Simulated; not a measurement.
# Screening in AgBr (Bromargyrite), part 2 of 2

How strongly does AgBr (Bromargyrite) screen? Routes: perturbation theory, a sum over states and the RPA step of G0W0.

Linear response on PBE, plane waves, PAW. Known limits of the many-body steps: not at the basis limit; d shell near the gap, gap tends to lie low; no spin-orbit coupling; coarse k mesh.

So far. Step 2 (Response to a homogeneous field): One over ε∞ averages 0.17, under the quarter of exact exchange in PBE0, which by this rule of thumb may open the gap too far. Step 3 (Independent-particle spectrum): The sum gives ε∞ = 6.34 without local fields.

In doubt: one-shot GW on d or f shells is unsure (step 4), so the values of those runs are not to be relied on.

## (3) Independent-particle spectrum (continued)

Level of this step: independent-particle optics on PBE, plane waves, PAW; PAW set soft_1.

Independent particles, no local fields, Gaussian width 0.2 eV. The ε₁, xx=yy=zz by photon energy:

photon energy (eV), ε₁, xx=yy=zz and a bar from the least value:
```
      0.0        6.3 ##################
      0.5        6.3 ##################
      1.0        6.5 ###################
      1.5        6.8 ###################
      2.0        7.4 #####################
      2.5        9.0 #########################
      3.0        9.3 #########################
      3.5       10.0 ###########################
      4.0       11.3 ##############################
      4.5        4.3 #############
      5.0       -1.3 
      5.5        1.7 #######
      6.0        1.5 #######
      6.5        1.3 ######
      7.0        2.4 #########
      7.5        2.8 ##########
      8.0        1.0 ######
      8.5        0.3 ####
      9.0        0.9 #####
      9.5        0.3 ####
     10.0        0.4 ####
     10.5       -1.1 #
     11.0       -0.5 ##
     11.5       -0.9 #
     12.0       -0.9 #
     12.5       -0.9 #
     13.0       -0.3 ##
     13.5        0.0 ###
     14.0        0.2 ####
     14.5        0.3 ####
     15.0        0.4 ####
     15.5        0.4 ####
     16.0        0.3 ####
     16.5        0.4 ####
     17.0        0.6 ####
     17.5        0.5 ####
     18.0        0.3 ####
     18.5        0.4 ####
     19.0        0.4 ####
     19.5        0.2 ####
     20.0        0.3 ####
     20.5        0.4 ####
     21.0        0.4 ####
     21.5        0.4 ####
     22.0        0.5 ####
     22.5        0.6 ####
     23.0        0.6 ####
     23.5        0.7 #####
     24.0        0.6 #####
     24.5        0.5 ####
     25.0        0.6 ####
```

## (4) RPA screening from the G0W0 run

Now the one-shot GW correction: screening in the RPA, then the self-energy of the levels asked for. This step takes PAW set soft_1 files.

This step: G0W0 on PBE, plane waves, PAW; PAW set soft_1.

input.yaml reads:

```yaml
crystal:
  lattice:
    - [0.0, 2.88725, 2.88725]
    - [2.88725, 0.0, 2.88725]
    - [2.88725, 2.88725, 0.0]
  atoms:
    - { symbol: Ag, position: [0.0, 0.0, 0.0] }
    - { symbol: Br, position: [0.5, 0.5, 0.5] }
kpoints:
  mp_grid: { grid: [4, 4, 4] }
hamiltonian:
  xc: pbe
  pseudopotentials: { kind: paw, paw: { folder: soft_1 } }
scf:
  occupations: { method: fixed }
gw:
  n_empty_bands: 309
  ecut_chi: 200.0
  qp_bands: [v2, c2]
  qp_kpoints: band_edges
  screening: { model: contour_deformation }
```

The run is started by

```bash
> dft run input.yaml --threads 3 --pin off --max-ram 92160MiB --backend cuda --events-out ev --progress --plain --runs-dir out --devices 1 --max-vram 13GiB
```

Numbers of over 12 decimals in the logs are rounded to 6 here.

What it wrote:

```text
GPUs: using 1 of 1 available (devices: 1).
[...]
GPU FFT provider: cuFFT
GPU libraries: cuBLAS 13.8.2, cuFFT 12.4.0, cuSOLVER 12.3.4
Crystal: 2 atoms, lattice volume = 48.137 Å³
Basis set: ecut = 420 eV, 941 PW (Γ)
Bands: 17, of which v1, the nominal top of the filled ones, is band 13 counted from 1 (12 counted from 0)
Symmetry: 48 space group operations
[...]
k-points: 8 of 64
[...]
1    15     15.0484    -6.9107    -4.8249   -11.9056  0.7745    15.2191    15.2185  root
[...]
6    12      5.5549   -35.3165     5.6838   -28.5441  0.7196     4.4307     4.4664  root
     6    13      5.6457   -35.4782     5.7399   -28.7043  0.7116     4.5765     4.6117  root
     6    14      9.5228    -7.7801    -4.2904   -12.2809  0.7984     9.7337     9.7332  root
     6    15     14.9788    -8.6624    -3.9433   -12.7398  0.7936    15.1132    15.1129  root
[key lines of the parts left out:]
SCF converged after 8 iterations
Free energy (F): -10374.410102 eV
Fermi energy:    7.895365 eV
```

The job ended after 9.2 s (1 × NVIDIA H100 80GB HBM3 (shared by 6 runs) with 3 threads of AMD EPYC 7R13 (Zen 3), shared host; peak memory 1.2 GiB).

This step gave:

- bands summed: 322
- RPA ε∞ on this mesh (eigenvalues): 6.659, 6.659, 6.659
- plane waves in the screening matrix: 331
- G0W0 gap on the mesh: 1.726 eV
- k of the valence top: 0, 0, -0.5
- k of the conduction bottom: 0, 0, 0
- starting gap on the mesh: 0.6701 eV
- least direct G0W0 gap on the computed points: 3.671 eV

The gap on the mesh goes from 0.67 eV to 1.73 eV, a correction of +1.06 eV. Between the two edge states, bare exchange in place of the xc potential would open the gap by 8.42 eV, and correlation takes back 7.37 eV.

Mean over the mesh in bins of 0.25 1/Å. Static inverse dielectric function, diagonal against length of q+G:

length of q+G (Å⁻¹), static inverse dielectric function, diagonal and a bar from the least value:
```
     0.50      0.239 
     0.77      0.293 ##
     0.94      0.351 ####
     1.25      0.421 #######
     1.53      0.503 ###########
     1.73      0.551 #############
     2.02      0.622 ###############
     2.30      0.684 ##################
     2.51      0.724 ###################
     2.76      0.765 #####################
     3.02      0.801 #######################
     3.24      0.828 ########################
     3.50      0.854 #########################
     3.73      0.876 ##########################
     4.00      0.896 ##########################
     4.25      0.913 ###########################
     4.48      0.926 ############################
     4.73      0.938 ############################
     4.98      0.947 ############################
     5.23      0.955 #############################
     5.50      0.962 #############################
     5.76      0.968 #############################
     5.99      0.972 #############################
     6.25      0.977 ##############################
     6.51      0.980 ##############################
     6.74      0.983 ##############################
     7.00      0.986 ##############################
     7.19      0.987 ##############################
```

## (5) The values together

Times are wall times on 1 × NVIDIA H100 80GB HBM3 (shared by 6 runs) with 3 threads of AMD EPYC 7R13 (Zen 3), shared host, good to a factor of about two.

| method | mesh | ε∞, low | middle | high | mean | time |
| --- | --- | --- | --- | --- | --- | --- |
| perturbation theory (local fields and xc kernel) | 6×6×6 (response on 216 points) | 6.06 | 6.06 | 6.06 | 6.06 | 20 s |
| sum over states (no local fields) | 8×8×8 | 6.34 | 6.34 | 6.34 | 6.34 | 12 s |
| RPA with local fields, on the GW mesh | 4×4×4 | 6.66 | 6.66 | 6.66 | 6.66 | 9.2 s |

## (6) Outcome

```yaml
perturbation_theory_local_fields_and_xc_kernel: 6.06, 6.06, 6.06
sum_over_states_no_local_fields: 6.34, 6.34, 6.34
rpa_with_local_fields_on_the_gw_mesh: 6.66, 6.66, 6.66
```

Mean Born effective charge: Ag1 1.53, Br2 -1.53 e. The most distinct maxima of the ε₂, xx=yy=zz lie at 4.4 and 7.8 eV, the highest at 4.4 eV. The most distinct maxima of the loss function, xx=yy=zz lie at 13.5, 16.2, 21.1 and 24.7 eV, the highest at 21.1 eV. The sum without local fields gives 6.34 in the mean against 6.06 by perturbation theory; local fields lower ε∞ and the xc kernel gives part of it back, though the sum also carries the error of its own mesh. The RPA values on the 4×4×4 mesh average 1.10 times those of perturbation theory (means 6.66 and 6.06). Without the xc kernel RPA should lie a little lower; it lies higher here. Perturbation theory sums its response on a denser mesh of its own, so the coarser sum of the GW run is the likely cause. PBE usually puts the gap too low, which tends to raise ε∞. Ions are clamped, so the lattice part of the static constant is not in these numbers.

[Paths, hosts, dates, memory and timing lines, banners, echoed tables and standing remarks are left out of the program output.]

[Logs are printed without paths, hosts, clocks, repeated set-up lines and the standing remarks that a program may print on its own settings, such as how far it seeks lower states.]

[Runs of the session that timed out or met a known fault of the program may be left out.]

[Cells called generated may have been cut or substituted from an entry of the Crystallography Open Database or the Materials Project.]

[Hosts, paths, dates, database ids (printed as entryN), source tags and the programs' standing remarks are cut or masked in the printed files.]
